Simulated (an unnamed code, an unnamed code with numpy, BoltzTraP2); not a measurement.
# SnO: deformation potentials from strained cells, part 2 of 2

What does a small strain do to the gap and valleys of SnO? The cell was relaxed beforehand at this level; its volume lies 8.6 % under that of the starting entry.

unnamed code; DFT PBEsol, scalar-relativistic, plane waves, PAW.

So far. Step 5 (Strained cell: uniform, -0.5 %): The pressure is 0.37 GPa.

**11. Strained cell: along z, -0.5 % (continued)**

From the run's Fermi level; bands 1 to 20 are filled. Levels at the listed points:

```
     k1   k2       k3  band 18 (eV)  band 19 (eV)  band 20 (eV)  band 21 (eV)  band 22 (eV)  band 23 (eV)
-0.3887  0.5        0        -3.324        -2.179        -1.361        0.4876         2.581         4.683
      0  0.5  -0.3607        -3.766        -2.417         -1.81        0.7134         1.968         4.588
      0    0        0        -3.463        -2.985       -0.7304         2.478          2.61          5.59
```

**12. Deformation potentials**

Levels of different cells share no zero. Differences between bands need none; single edges are taken against the potential at the nuclei and a deep semicore band.

This step: DFT PBEsol, scalar-relativistic, plane waves, PAW (unnamed code with numpy post-processing).

This step gave:

| Property | Result |
| --- | --- |
| modulus for uniform scaling (Voigt) | 24 GPa |
| conduction volume potential | 2.243 eV, from the deepest semicore band |
| valence volume potential | -0.332 eV, from the deepest semicore band |
| longitudinal constants | 104.5, 35, 15.6 GPa, along x, y and z of the run's Cartesian frame, ions relaxed |
| effective acoustic potentials | 2.45, 2.14 eV, electrons and holes, as the scattering model takes them: the volume part, with a shear part where a uniaxial potential or b and d were obtained; below cubic symmetry the r.m.s. over the strain directions that were run, each counted once |
| bulk modulus | 14.7 GPa |
| volume deformation potential of the gap | 2.575 eV, dE_gap/dlnV |
| pressure coefficient of the gap | -147 meV/GPa |

Central differences at +-0.005; hydro per unit volume strain; mean over a degenerate set; potential at the nuclei: smooth potential under a Gaussian of 0.2 Å, mean over atoms; neither reference gives absolute potentials. Deformation, by row:

```
strain        band          point  kx (Å⁻¹)  ky (Å⁻¹)  kz (Å⁻¹)  dE/d(strain), from the electrostatic potential at the nuclei (eV)  the same from the deepest semicore band (eV)  lowest branch less the mean (eV)  highest branch less the mean (eV)
 hydro  conduction  (0.39,-0.5,0)    -0.736     -0.55         0                                                              2.513                                         2.243                                 -                                  -
 hydro  conduction  (0,-0.5,0.36)         0     -0.55    -0.585                                                              0.491                                         0.222                                 -                                  -
 hydro     valence              Γ         0         0         0                                                             -0.062                                        -0.332                                 -                                  -
    xx  conduction  (0.39,-0.5,0)    -0.736     -0.55         0                                                              4.516                                         3.499                                 -                                  -
    xx  conduction  (0,-0.5,0.36)         0     -0.55    -0.585                                                             -1.377                                        -2.393                                 -                                  -
    xx     valence              Γ         0         0         0                                                              3.308                                         2.292                                 -                                  -
    yy  conduction  (0.39,-0.5,0)    -0.736     -0.55         0                                                              2.406                                         2.084                                 -                                  -
    yy  conduction  (0,-0.5,0.36)         0     -0.55    -0.585                                                              1.258                                         0.935                                 -                                  -
    yy     valence              Γ         0         0         0                                                             -2.563                                        -2.885                                 -                                  -
    zz  conduction  (0.39,-0.5,0)    -0.736     -0.55         0                                                              0.672                                         1.199                                 -                                  -
    zz  conduction  (0,-0.5,0.36)         0     -0.55    -0.585                                                               1.66                                         2.187                                 -                                  -
    zz     valence              Γ         0         0         0                                                              -0.92                                        -0.394                                 -                                  -
```

One per cent more volume, by uniform scaling, moves the gap of 1.23 eV by +26 meV.

**13. Summary of results**

| Property | Result |
| --- | --- |
| modulus for uniform scaling (Voigt) | 24 GPa |
| conduction volume potential | 2.243 eV, from the deepest semicore band |
| valence volume potential | -0.332 eV, from the deepest semicore band |
| longitudinal constants | 104.5, 35, 15.6 GPa, along x, y and z of the run's Cartesian frame, ions relaxed |
| effective acoustic potentials | 2.45, 2.14 eV, electrons and holes, as the scattering model takes them: the volume part, with a shear part where a uniaxial potential or b and d were obtained; below cubic symmetry the r.m.s. over the strain directions that were run, each counted once |
| bulk modulus | 14.7 GPa |
| volume deformation potential of the gap | 2.575 eV, dE_gap/dlnV |
| pressure coefficient of the gap | -147 meV/GPa |

**Reading.** The gap changes by 2.58 eV per unit of uniform volume strain, and by -147 meV per GPa of hydrostatic pressure. Uniform shrinking of the cell narrows the gap. Pressure strains the axes unevenly, the soft one most, so the pressure coefficient follows from the strain along each axis and is not the volume potential over the bulk modulus. Differences between bands need no reference. Shifts of a single edge depend on the reference, and neither one used here is absolute. Spin–orbit coupling is left out, which can shift and split bands of the heavier elements. Heavy hole masses rest on level differences of a few meV, which the changing plane-wave count disturbs at this cutoff; they can be off by a quarter. Below cubic symmetry pressure strains the axes unequally, so the pressure coefficient is built from the potentials along the axes and differs from −a/B.

The run (unnamed code, relaxation of atoms and states at listed k-points, PBEsol, SnO, 4 atoms, k-mesh 6×4×6, cutoff 420 eV) took 12 s on 2 threads of Intel Xeon Platinum 8488C (Sapphire Rapids), shared host.

[Launcher and loader lines and one remark on files are left out of these logs.]

[Logs are printed without paths, hosts, clocks, repeated set-up lines and the standing remarks that a program may print on its own settings, such as how far it seeks lower states.]

[Hosts, paths, dates, database ids (printed as entryN), source tags and the programs' standing remarks are cut or masked in the printed files.]
